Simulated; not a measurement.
# Angle-resolved view of bilayer T-CdCl2, part 2 of 4

Wanted: the bands by layer, the work function or ionisation potential, and valence spectra of bilayer T-CdCl2. Spin–orbit coupling is left out of the bands unless a step names it.

DFT, PBEsol, plane-wave PAW, default files, scalar-relativistic.

So far, gap on the k-mesh (eV): step 2 (relaxation) 3.69.

## Step 3: Bands by layer

This is the main run. States are solved along the surface zone's path and weighed by where they lie along the normal, since photoemission sees the top layers.

Contents of input.yaml:

```yaml
crystal:
  lattice:
    - [3.8500000002, 0.0, 0.0]
    - [-1.9250000001, 3.3341978048, 0.0]
    - [0.0, 0.0, 23.73]
  atoms:
    - { symbol: Cl, position: [0.0, 0.0, 0.675623649] }
    - { symbol: Cd, position: [0.3333333333, 0.6666666667, 0.6163664424] }
    - { symbol: Cl, position: [0.6666666667, 0.3333333333, 0.5578218146] }
    - { symbol: Cl, position: [0.3333333333, 0.6666666667, 0.4421781854] }
    - { symbol: Cd, position: [0.6666666667, 0.3333333333, 0.3836335576] }
    - { symbol: Cl, position: [0.0, 0.0, 0.324376351] }
kpoints:
  mp_grid: { grid: [12, 12, 1] }
scf:
  occupations: { method: fermi_dirac, width: 0.02 }
  n_extra_bands: 10
hamiltonian:
  xc: pbesol
  pseudopotentials: { kind: paw }
output:
  forces: true
  write_potential: true
  volumetric_format: []
  dos:
    projected: true
    de: 0.05
    e_range: [-30, 12]
    method: { smearing: { sigma: 0.12, scheme: gaussian } }
  eigenstates:
    kpoints:
      - [0.33333333, 0.33333333, 0.0]
      - [0.31666667, 0.31666667, 0.0]
      - [0.3, 0.3, 0.0]
      - [0.28333333, 0.28333333, 0.0]
      - [0.26666667, 0.26666667, 0.0]
      - [0.25, 0.25, 0.0]
      # [... 40 more points ...]
      - [0.36666667, 0.26666667, 0.0]
      - [0.35, 0.3, 0.0]
    e_range: [-8.0, 6.0]
    unfold:
      supercell_matrix: [[1, 0, 0], [0, 1, 0], [0, 0, 1]]
      layers:
        axis: 3
        edges: [0.155814, 0.412906, 0.413006, 0.586994, 0.587094, 0.844186]
```

Launch:

```console
> dft run input.yaml --threads 4 --pin off --max-ram 11264MiB --backend cpu --events-out ev --progress --plain --runs-dir out
```

Numbers of over 12 decimals in the logs are rounded to 6 here.

Output:

```text
[...]
Crystal: 6 atoms, lattice volume = 304.614 Å³
Basis set: ecut = 420 eV, 5971 PW (Γ), exchange–correlation on 54×54×320 points (8 copies of the dense FFT grid, shifted against one another)
Bands: 44, of which v1, the nominal top of the filled ones, is band 34 counted from 1 (33 counted from 0)
Symmetry: 12 space group operations
[...]
k-points: 19 of 144
[...]
SCF iter   1: F=—  HF=-20617.856554 eV  |F-HF|=—  |Δ(HF+E_count)|=         —  Δρ=3.56e-3  dr2=4.82e-2  ethr=1.77e-3  ⟨swp⟩=12.1  Hψ=4517  notcnv=0  defer=5
[...]
SCF iter   8: F=-20617.840706 eV  HF=-20617.840706 eV  |F-HF|=9.46e-11  |Δ(HF+E_count)|=   2.11e-8  Δρ=8.16e-7  dr2=1.86e-9  ethr=1.06e-10  ⟨swp⟩=10.3  Hψ=5656  notcnv=0
SCF 1 converged in 8 iterations: F = -20617.840706 eV  dr2 = 1.86e-9
[...]
NSCF: frozen V_eff on 48 k-points
SCF converged after 8 iterations
an eigenvalue changed by more than its tolerance at an iteration that met the thresholds in force, so the SCF went on 1 time: the last check found none over its tolerance
Free energy (F): -20617.840706 eV
[...]
Internal energy: -20617.840706 eV  (E = F + TS)
E sigma→0 (E₀):  -20617.840706 eV
Fermi energy:    -0.283972 eV
[...]
--- Forces (eV/Å), atoms counted from 1 ---
  atom   1  Cl     0.00000000     0.00000000     0.04579044
  atom   2  Cd     0.00000000     0.00000000     0.07008035
  atom   3  Cl    -0.00000000    -0.00000000     0.02217636
  atom   4  Cl     0.00000000     0.00000000    -0.02217636
  atom   5  Cd    -0.00000000    -0.00000000    -0.07008035
  atom   6  Cl     0.00000000    -0.00000000    -0.04579044
  max |Σ_I F_I| component: 4.63e-17 eV/Å
--- Band table (eV; the first three rows and the last of 19) ---
  k-point 0: bands = [... 30 lower, -2.2981, -2.2981, -2.2190, -2.2190, 1.5238, 2.1686, 3.8165, 3.9227, ... 6 higher]
  k-point 1: bands = [... 30 lower, -2.4099, -2.3468, -2.3103, -2.2210, 1.7525, 2.3091, 4.0529, 4.1666, ... 6 higher]
  k-point 2: bands = [... 30 lower, -2.7098, -2.3355, -2.3274, -2.2218, 2.2666, 2.6095, 4.5500, 4.7337, ... 6 higher]
  k-point 18: bands = [... 30 lower, -2.6083, -2.4928, -2.4928, -2.3769, 3.2456, 3.2456, 6.1211, 6.3442, ... 6 higher]
```

Wall time 13 s (4 threads of Arm Neoverse V1, shared host); peak memory 0.81 GiB.

The column dr2 measures how far the density is from self-consistency, as an energy; F and HF (Harris–Foulkes) agree once it is small.

This step gave:

| Quantity | Value |
| --- | --- |
| free energy | -20617.8407 eV |
| Fermi energy | -0.2840 eV |
| gap on the k-mesh | 3.691 eV |
| zero of energy | valence-band maximum |
| share of occupied states in no projected shell | 0.0072 of the occupied states in the window |
| ionisation potential, upper face | 7.893 eV |
| ionisation potential, lower face | 7.893 eV |

A(k,E), total over k along the path and E. Zero: valence-band maximum.

Values in eV⁻¹, 12 rows by 16 columns, each cell a mean:
```
1.11 1.35 1.56 1.71 1.51 0.76 0.41 0.55 1.14 1.71 1.73 1.67 1.60 1.68 1.52 1.13
0.08 0.09 0.10 0.14 0.46 1.24 1.51 1.42 0.86 0.23 0.18 0.27 0.35 0.22 0.11 0.08
0.05 0.05 0.06 0.07 0.09 0.15 0.29 0.21 0.11 0.08 0.07 0.08 0.08 0.07 0.06 0.05
0.07 0.07 0.07 0.08 0.09 0.11 0.12 0.12 0.10 0.09 0.08 0.08 0.08 0.08 0.07 0.07
0.14 0.14 0.15 0.17 0.19 0.22 0.25 0.23 0.20 0.18 0.18 0.18 0.18 0.17 0.15 0.14
1.34 1.49 1.51 1.59 1.94 2.66 3.34 3.03 2.40 2.27 2.26 2.29 2.29 2.01 1.63 1.35
2.77 2.81 3.60 4.32 5.06 6.08 5.87 6.03 5.63 4.29 3.07 2.59 2.42 2.60 2.66 2.75
3.00 3.16 3.18 3.56 2.91 1.26 0.81 0.95 1.93 3.12 3.31 3.16 3.23 3.28 3.32 3.04
3.08 2.77 2.14 1.50 1.69 1.75 1.74 1.75 1.74 1.62 1.98 2.17 2.05 2.17 2.54 3.03
1.94 1.90 1.71 1.19 0.56 0.39 0.36 0.37 0.45 0.85 1.53 1.91 2.09 2.04 1.96 1.94
0.32 0.30 0.26 0.19 0.17 0.16 0.15 0.15 0.16 0.18 0.25 0.30 0.33 0.33 0.32 0.32
1.46 1.49 1.26 0.86 0.80 0.83 0.85 0.84 0.81 0.85 1.31 1.88 2.27 2.13 1.75 1.48
```
Columns: k along the path (Å⁻¹) from 0 to 2.57; rows upwards: E (eV) from -5.82 to 5.37.

A(k,E), top over k along the path and E. Zero: valence-band maximum.

Values in eV⁻¹, 12 rows by 16 columns, each cell a mean:
```
0.38 0.46 0.53 0.57 0.51 0.26 0.14 0.19 0.39 0.57 0.58 0.56 0.54 0.57 0.52 0.39
0.03 0.03 0.03 0.05 0.15 0.41 0.51 0.47 0.28 0.08 0.06 0.09 0.12 0.07 0.04 0.03
0.02 0.02 0.02 0.02 0.03 0.05 0.09 0.07 0.03 0.02 0.02 0.02 0.03 0.02 0.02 0.02
0.02 0.02 0.02 0.02 0.03 0.03 0.04 0.04 0.03 0.03 0.03 0.03 0.03 0.03 0.02 0.02
0.04 0.04 0.05 0.05 0.06 0.07 0.07 0.07 0.06 0.05 0.05 0.05 0.05 0.05 0.05 0.04
0.40 0.44 0.44 0.45 0.55 0.78 1.02 0.91 0.69 0.64 0.65 0.67 0.68 0.60 0.49 0.41
0.85 0.87 1.10 1.32 1.55 1.77 1.62 1.71 1.69 1.33 0.96 0.81 0.75 0.81 0.82 0.85
0.92 0.97 0.98 1.07 0.82 0.34 0.24 0.27 0.53 0.90 0.98 0.92 0.94 0.97 1.00 0.93
0.94 0.83 0.62 0.44 0.53 0.56 0.57 0.57 0.55 0.50 0.59 0.67 0.64 0.67 0.77 0.92
0.58 0.58 0.53 0.37 0.18 0.12 0.11 0.12 0.14 0.27 0.47 0.59 0.64 0.62 0.59 0.58
0.12 0.11 0.10 0.07 0.06 0.06 0.06 0.06 0.06 0.07 0.09 0.11 0.12 0.12 0.12 0.12
0.67 0.68 0.58 0.39 0.37 0.39 0.40 0.39 0.38 0.39 0.60 0.87 1.05 0.99 0.80 0.68
```
Columns: k along the path (Å⁻¹) from 0 to 2.57; rows upwards: E (eV) from -5.82 to 5.37.

A(k,E), middle over k along the path and E. Zero: valence-band maximum.

Ten even steps from '0' (0.02 eV⁻¹) to '9' (2.75 eV⁻¹), each cell a mean:
```
222223220000000001221111112222
000000012210001122111222210000
000000000111111100000000000000
000000000001110000000000000000
000000000000000000000000000000
000000000000000000000000000000
000000000000000000000000000000
000000000000000000000000000000
000000000000000000000000000000
000000000000100000000000000000
233333344567776655555555544332
655555678889998765443333345556
111345446898789987643333222111
234433466311111345556666654332
765555531000000012332122234567
444332111222222211123322233444
111223333222122223332333332111
333221000000000000012233333333
000000000000000000000000000000
000000000000000000000000000000
000000000000000000000000000000
000000000000000000000000000000
```
Columns: k along the path (Å⁻¹) from 0 to 2.57; rows upwards: E (eV) from -5.82 to 5.37.

Peaks of A(k,E) at the labelled points: for each region the eleven nearest the zero at most, each over 6 % of that point's highest, and the highest may be left out; weight and spread sum the levels within three half widths or 0.3 eV, so near peaks share levels. Peaks of the spectral function, the first 40 of 59 rows:

```tsv
point	weight on	E (eV)	A (1/eV)	weight near the peak	rms spread of levels (eV)
K	total	-3.48	4.46	2	0
K	total	-2.26	7.385	4	0.088
K	total	-1.8	5.368	3	0.144
K	total	-0.32	7.01	4	0.082
K	total	5.4	4.241	2	0
K	top	-3.48	1.322	0.589	0
K	top	-2.26	2.314	1.214	0.082
K	top	-1.8	1.648	0.892	0.141
K	top	-0.34	2.088	1.221	0.086
K	top	5.4	1.449	0.683	0
K	middle	-3.48	1.813	0.821	0
K	middle	-2.28	2.756	1.571	0.097
K	middle	-1.8	2.071	1.216	0.147
K	middle	-0.32	2.844	1.556	0.074
K	middle	5.4	1.341	0.632	0
Γ	total	-2.88	2.546	2	0.18
Γ	total	-2.54	2.579	2	0.18
Γ	total	-0.72	8.654	6	0.202
Γ	total	-0.1	9.054	5	0.107
Γ	total	3.68	2.279	1	0
Γ	total	4.34	2.29	1	0
Γ	top	-2.88	0.768	0.654	0.179
Γ	top	-2.54	0.907	0.654	0.179
Γ	top	-0.7	2.222	1.606	0.215
Γ	top	-0.1	2.8	1.541	0.103
Γ	top	3.68	0.743	0.325	0
Γ	top	4.34	0.798	0.351	0
Γ	middle	-2.9	1.011	0.69	0.176
Γ	middle	-2.56	0.765	0.69	0.176
Γ	middle	-0.74	4.233	2.785	0.186
Γ	middle	-0.1	3.451	1.917	0.113
Γ	middle	3.68	0.789	0.349	0
Γ	middle	4.34	0.688	0.296	0
M	total	-3.5	3.189	2	0.109
M	total	-3.34	3.335	3	0.252
M	total	-2.9	3.25	3	0.263
M	total	-2.7	3.116	2	0.123
M	total	-1.54	5.321	4	0.195
M	total	-1.2	3.315	3	0.164
M	total	-0.06	5.46	4	0.169
```

The DOS has structure finer than the step of the table below, so its rows give means over 1 eV, whole bins alone (the curve runs from -15.6 to 8.61 eV). Peaks (eV: height): total -13.1: 20.8, -6.0: 38.7, -0.1: 13.9, 5.1: 6.37; Cl 3p -6.4: 1.87, -1.5: 8.00, -0.1: 13.0, 5.1: 1.87; Cd 4d -6.0: 37.3; Cl 3s -13.1: 20.0; Cd 5s -13.5: 0.528, -3.4: 1.69, 5.1: 3.81.

* holds the states left over by the projection beside any projected weight of its own. DOS against E, zero at the valence-band maximum; means over each step; values in states/eV/cell:

```tsv
E (eV)	total	Cl 3p	Cd 4d	Cl 3s	Cd 5s	Cd 5p*
-15	0	0	0	0	0	0
-14	0.859	0.00583	0.00217	0.725	0.125	1.7e-4
-13	7.14	0.0330	0.152	6.78	0.165	0.00190
-12	0	0	0	0	0	0
-11	0	0	0	0	0	0
-10	0	0	0	0	0	0
-9	0	0	0	0	0	0
-8	0	0	0	0	0	0
-7	0.942	0.0745	0.863	0.00228	4.9e-4	0.00167
-6	19.1	0.805	18.1	0.145	0.0285	0.0208
-5	9.8e-5	0	9.3e-5	0	0	0
-4	0.523	0.347	0.0240	0.00626	0.143	0.00243
-3	4.59	3.38	0.164	0.142	0.855	0.0581
-2	5.42	5.08	0.137	0.0187	0.0206	0.159
-1	6.57	6.27	0.159	0.0132	0.0127	0.115
0	6.89	6.43	0.419	0.00381	0.00333	0.0328
1	0	0	0	0	0	0
2	0	0	0	0	0	0
3	4.0e-4	8.0e-5	0	5.6e-5	2.6e-4	5.9e-6
4	0.315	0.0792	3.9e-4	0.0338	0.195	0.00643
5	3.63	1.06	0.00252	0.109	2.18	0.278
6	0.254	0.0175	5.1e-5	6.7e-4	0.0331	0.203
7	2.34	0.0393	3.8e-4	0.00601	0.0354	2.26
8	3.50	0.0583	6.9e-4	0.00376	0.0252	3.41
```

Sums over each group's atoms; a table of it gives point samples, which can step over narrow peaks. Table of DOS of the group by E, zero at the valence-band maximum; 7 of 10 lines; values in states/eV:

```tsv
E (eV)	other layers: Cl 3p	layer 2: Cd 4d	other layers: Cd 4d	layer 1: Cl 3p	layer 3: Cl 3p	other layers: Cl 3s	layer 1: Cl 3s
-15	0	0	0	0	0	0	0
-14	1.7e-4	4.1e-5	4.1e-5	1.2e-4	4.3e-5	0.0334	0.0101
-13	0.0192	0.135	0.135	0.00927	0.00991	5.19	3.14
-12	0	0	0	0	0	0	0
-11	0	0	0	0	0	0	0
-10	0	0	0	0	0	0	0
-9	0	0	0	0	0	0	0
-8	0	0	0	0	0	0	0
-7	0	2.2e-5	2.2e-5	0	0	0	0
-6	0.406	14.7	14.7	0.199	0.207	0.139	0.0689
-5	0	0	0	0	0	0	0
-4	3.8e-5	0	0	1.4e-5	2.4e-5	0	0
-3	1.56	0.0818	0.0818	0.727	0.829	0.107	0.0553
-2	2.27	0.0728	0.0728	1.10	1.17	0.00816	0.00321
-1	2.81	0.0467	0.0467	1.44	1.38	0.00610	0.00216
0	3.92	0.253	0.253	1.77	2.15	0.00152	9.3e-4
1	0	0	0	0	0	0	0
2	0	0	0	0	0	0	0
3	0	0	0	0	0	0	0
4	0.0223	1.2e-4	1.2e-4	0.0134	0.00893	0.0124	0.00549
5	0.829	0.00213	0.00213	0.414	0.415	0.0907	0.0457
6	2.5e-4	0	0	7.0e-5	1.8e-4	1.7e-4	4.8e-5
7	0.0201	2.0e-4	2.0e-4	0.0117	0.00843	0.00369	0.00172
8	0.0295	2.8e-4	2.8e-4	0.0159	0.0136	0.00156	7.4e-4
```

This run's widths, added to any smearing of the DOS itself: Gaussian 0.3 eV, Lorentzian 0.05 eV. The intensity by binding energy, zero at the valence-band maximum; values in % of the maximum within 13 eV:

```tsv
binding energy (eV)	21.2 eV	150 eV	900 eV	1486.7 eV	9251.7 eV
-1.0	0.545	0.549	0.0596	0.0522	0.0515
-0.5	1.91	1.91	0.188	0.161	0.142
0.0	69.7	69.4	6.55	5.56	4.52
0.5	75.6	76.2	6.90	5.82	4.79
1.0	52.2	52.3	4.04	3.31	2.83
1.5	63.3	63.5	4.92	4.03	3.61
2.0	41.6	41.7	3.46	2.88	2.71
2.5	35.1	35.6	3.04	2.58	3.33
3.0	27.7	30.5	3.16	3.02	10.7
3.5	24.1	26.0	2.90	2.80	11.3
4.0	0.908	0.963	0.212	0.207	0.428
4.5	0.384	0.398	0.236	0.234	0.279
5.0	0.395	0.396	0.474	0.473	0.484
5.5	1.56	1.50	3.08	3.08	3.00
6.0	43.6	41.1	91.4	91.5	87.9
6.5	25.3	23.6	43.0	42.9	40.6
7.0	0.668	0.643	1.11	1.11	1.08
7.5	0.219	0.226	0.333	0.333	0.338
8.0	0.125	0.141	0.172	0.172	0.188
8.5	0.0850	0.108	0.107	0.108	0.131
9.0	0.0633	0.0932	0.0756	0.0767	0.107
9.5	0.0498	0.0895	0.0582	0.0598	0.1000
10.0	0.0407	0.0946	0.0487	0.0511	0.105
10.5	0.0341	0.111	0.0448	0.0484	0.125
11.0	0.0292	0.147	0.0467	0.0523	0.170
11.5	-	0.227	0.0585	0.0682	0.269
12.0	-	0.453	0.0987	0.120	0.547
12.5	-	1.94	0.379	0.472	2.36
13.0	-	93.7	17.7	22.2	113
13.5	-	41.5	7.93	10.1	54.3
14.0	-	2.64	0.511	0.648	3.55
14.5	-	0.384	0.0792	0.0977	0.480
15.0	-	0.192	0.0418	0.0507	0.234
15.5	-	0.118	0.0273	0.0325	0.142
```

Maxima picked by a test of local sharpness, so broad peaks and shoulders can be missing; peaks within 0.45 eV of a curve's cut are left out. Valence peaks, by row:

```tsv
photon energy (eV)	binding energy (eV)	height (% of the maximum within 13 eV)	main shell	its share (%)
21.2	6.117	49.78	Cd 4d	79.81
21.2	3.317	31.16	Cl 3p	98.83
21.2	2.417	35.75	Cl 3p	99.26
21.2	1.517	63.46	Cl 3p	99.54
21.2	0.2171	100	Cl 3p	98.95
150	13.12	118.9	Cl 3s	99.02
150	6.117	46.72	Cd 4d	73.75
150	3.317	34.06	Cl 3p	90.03
150	2.417	36.02	Cl 3p	98.33
150	1.517	63.67	Cl 3p	99.35
150	0.2171	100	Cl 3p	99.03
900	13.12	22.6	Cl 3s	94.61
900	6.117	100	Cd 4d	98.88
900	1.517	4.933	Cl 3p	88.92
900	0.2171	9.431	Cl 3p	72.88
1487	13.12	28.38	Cl 3s	95.6
1487	6.117	100	Cd 4d	98.91
1487	1.517	4.044	Cl 3p	85.85
1487	0.2171	8.006	Cl 3p	67.95
9252	13.12	145.1	Cl 3s	98.21
9252	6.117	95.82	Cd 4d	96.37
9252	3.317	14.77	Cd 5s	76.06
9252	0.2171	6.546	Cl 3p	60.76
```

The planar mean, electrostatic potential oscillates, so the rows of the table below give means over windows of 1 Å about each position, cut where the curve ends. Its maxima inside the range that stand out by 2 % of the span (Å: eV): 8.5: -1.41, 9.8: -1.65, 11.9: 7.18, 13.9: -1.65, 15.3: -1.41. Its minima: 7.9: -2.91, 9.0: -2.93, 10.4: -3.05, 13.3: -3.05, 14.7: -2.93, 15.9: -2.91.

From the valence-band maximum. Planar mean, electrostatic potential against z; means over each step:

```tsv
z (Å)	planar mean, electrostatic potential (eV)
0	7.89
1	7.89
2	7.89
3	7.89
4	7.89
5	7.89
6	7.71
7	3.59
8	-2.22
9	-2.39
10	-2.28
11	1.76
12	6.59
13	-0.563
14	-2.15
15	-2.16
16	-1.88
17	5.70
18	7.82
19	7.89
20	7.89
21	7.89
22	7.89
23	7.89
```

The intensity has structure finer than the step of the table below, so its rows give means over 1 eV, whole bins alone (the curve runs from -15.6 to 1.41 eV). Peaks (eV: height): Cl K-beta -0.4: 99.6; Cl K-beta, E along x -0.4: 89.1; Cl K-beta, E along y -0.4: 89.1; Cl K-beta, E along z -0.3: 121; Cl L2,3 -13.1: 97.6.

Shapes are the site's partial DOS without matrix elements, which overweights lines from ligand s bands. Table of intensity by emission energy less the core level's binding energy, zero at the valence-band maximum; means over each step; values in % of the unpolarised maximum:

```tsv
emission energy less the core level's binding energy (eV)	Cl K-beta	Cl K-beta, E along x	Cl K-beta, E along y	Cl K-beta, E along z	Cl L2,3
-15	0.219	0.207	0.207	0.244	0.314
-14	0.379	0.289	0.289	0.560	8.74
-13	0.585	0.391	0.391	0.973	51.8
-12	0.386	0.361	0.361	0.434	0.912
-11	0.439	0.440	0.440	0.438	0.198
-10	0.565	0.576	0.576	0.542	0.0900
-9	0.787	0.814	0.814	0.735	0.0531
-8	1.30	1.38	1.38	1.15	0.0387
-7	4.40	4.97	4.97	3.26	0.107
-6	8.91	9.34	9.34	8.04	1.12
-5	4.75	4.96	4.96	4.32	0.0450
-4	14.7	16.5	16.5	11.1	0.126
-3	43.8	44.5	44.5	42.3	1.08
-2	68.2	72.9	72.9	58.7	0.198
-1	86.8	85.6	85.6	89.2	0.118
0	71.9	64.0	64.0	87.7	0.0400
```

Sums over each group's atoms; left-over states aren't shared out by site. Site centres, by row:

```tsv
group	element	shell	occupied states	centre of occupied part (eV)	centre up to the window's top (eV)
layer 1	Cl	3s	1.958	-12.79	-12.45
layer 1	Cl	3p	5.608	-1.503	-1.141
layer 2	Cd	5s	0.6766	-5.444	1.332
layer 2	Cd	4d	9.99	-5.984	-5.982
layer 3	Cl	3s	1.958	-12.86	-12.51
layer 3	Cl	3p	5.606	-1.604	-1.239
other layers	Cl	3s	3.916	-12.82	-12.48
other layers	Cl	3p	11.21	-1.554	-1.19
other layers	Cd	5s	0.6766	-5.444	1.332
other layers	Cd	4d	9.99	-5.984	-5.982
```

Window up to 8.6 eV. Shell moments, by row:

```tsv
element	shell	occupied states an atom	centre of occupied part (eV)	rms width of occupied part (eV)	centre up to the window's top (eV)	rms width up to the window's top (eV)
Cl	3s	1.958	-12.82	1.848	-12.48	3.055
Cl	3p	5.607	-1.554	1.479	-1.19	2.109
Cd	5s	0.6766	-5.444	4.218	1.332	5.621
Cd	5p*	0.196	-2.007	1.543	7.103	2.328
Cd	4d	9.99	-5.984	1.246	-5.982	1.258
```

Recipe: projected DOS times atomic cross section and asymmetry factor (linear light, 30° from the polarisation), occupied states only, Fermi edge at 77 K, a Lorentzian width of 0.05 eV growing by 0 eV per eV of binding energy, and a resolution of 0.3 eV. Each atom is damped by exp[−depth/(λ cos θ)], θ = 0° from the normal, λ from the universal curve. Curves are cut 10 eV under the photon energy, above any shell that the free atom's threshold puts out of reach, or at the lower edge of the window: 11.2 eV at 21.2 eV, 15.6 eV at 150 eV, 15.6 eV at 900 eV, 15.6 eV at 1486.7 eV and 15.6 eV at 9251.7 eV. A star in tables and legends marks shells that hold the states left over by the projection (0.7 % of the filled ones), a stand-in for orbitals that the files don't project on. Matrix elements of the solid and inelastic losses aren't modelled, nor non-dipole terms, which matter above 3 keV.

Share of each shell in the spectrum's area (%), by photon energy:

```tsv
shell	21.2 eV	150 eV	900 eV	1486.7 eV	9251.7 eV
Cl 3s	0.0	23.8	13.4	16.8	50.6
Cl 3p	87.8	67.5	14.4	11.3	4.7
Cd 5s	0.0	0.6	0.6	0.8	6.5
Cd 4d	12.1	8.1	71.6	70.9	37.9
```

Cross sections used, in Mb an electron:

```tsv
shell	21.2 eV	150 eV	900 eV	1486.7 eV	9251.7 eV
Cl 3s	-	0.079	0.0035	0.0012	1.4e-5
Cl 3p	2.7	0.088	0.0016	3.8e-4	8.2e-7
Cd 5s	0.0084	0.012	8.8e-4	3.6e-4	1.0e-5
Cd 4d	0.96	0.037	0.0091	0.0026	6.4e-6
```

Regions along c: top from 13.9 to 20.0 Å, middle from 9.8 to 13.9 Å.

States with weight above 0.08 nearest the zero at K of the zone, within the window kept, -6.1 to 5.4 eV (levels that the program groups as degenerate share a row):

```tsv
E (eV)	weight, total	weight, top	weight, middle
-5.99	2.00	0.90	0.20
-3.47	2.00	0.59	0.82
-2.34	1.00	0.23	0.55
-2.25	2.00	0.71	0.58
-2.10	1.00	0.28	0.45
-1.79	2.00	0.61	0.77
-0.44	1.00	0.36	0.27
-0.33	2.00	0.54	0.92
-0.21	1.00	0.32	0.36
5.41	2.00	0.68	0.63
```

States with weight above 0.08 nearest the zero at Γ of the zone, within the window kept, -6.1 to 5.4 eV (levels that the program groups as degenerate share a row):

```tsv
E (eV)	weight, total	weight, top	weight, middle
-2.90	1.00	0.29	0.42
-2.54	1.00	0.36	0.27
-1.02	1.00	0.34	0.33
-0.78	2.00	0.43	1.15
-0.67	2.00	0.56	0.88
-0.34	1.00	0.29	0.42
-0.13	2.00	0.69	0.62
-0.05	2.00	0.56	0.87
3.69	1.00	0.33	0.35
4.33	1.00	0.35	0.30
```

States with weight above 0.08 nearest the zero at M of the zone, within the window kept, -6.1 to 5.4 eV (levels that the program groups as degenerate share a row):

```tsv
E (eV)	weight, total	weight, top	weight, middle
-2.92	1.00	0.30	0.40
-2.67	1.00	0.33	0.34
-1.70	1.00	0.25	0.50
-1.55	1.00	0.30	0.40
-1.47	1.00	0.33	0.34
-1.17	1.00	0.27	0.46
-0.44	1.00	0.35	0.30
-0.22	1.00	0.32	0.37
-0.04	1.00	0.27	0.46
-0.02	1.00	0.30	0.40
```

The largest force component on a free atom is 0.070 eV/Å. The relaxation held a dispersion term that this run leaves out, so the two needn't agree; the term doesn't enter the levels.

(Continued in part 3 of 4.)

[Logs are printed without paths, hosts, clocks, repeated set-up lines and the standing remarks that a program may print on its own settings, such as how far it seeks lower states.]

[Hosts, paths, dates, database ids (printed as entryN), source tags and the programs' standing remarks are cut or masked in the printed files.]

[Maps of the electrostatic potential energy from the program leave out the sawtooth potential of an applied field or a dipole correction, so their vacuum need not be flat; work functions include it.]
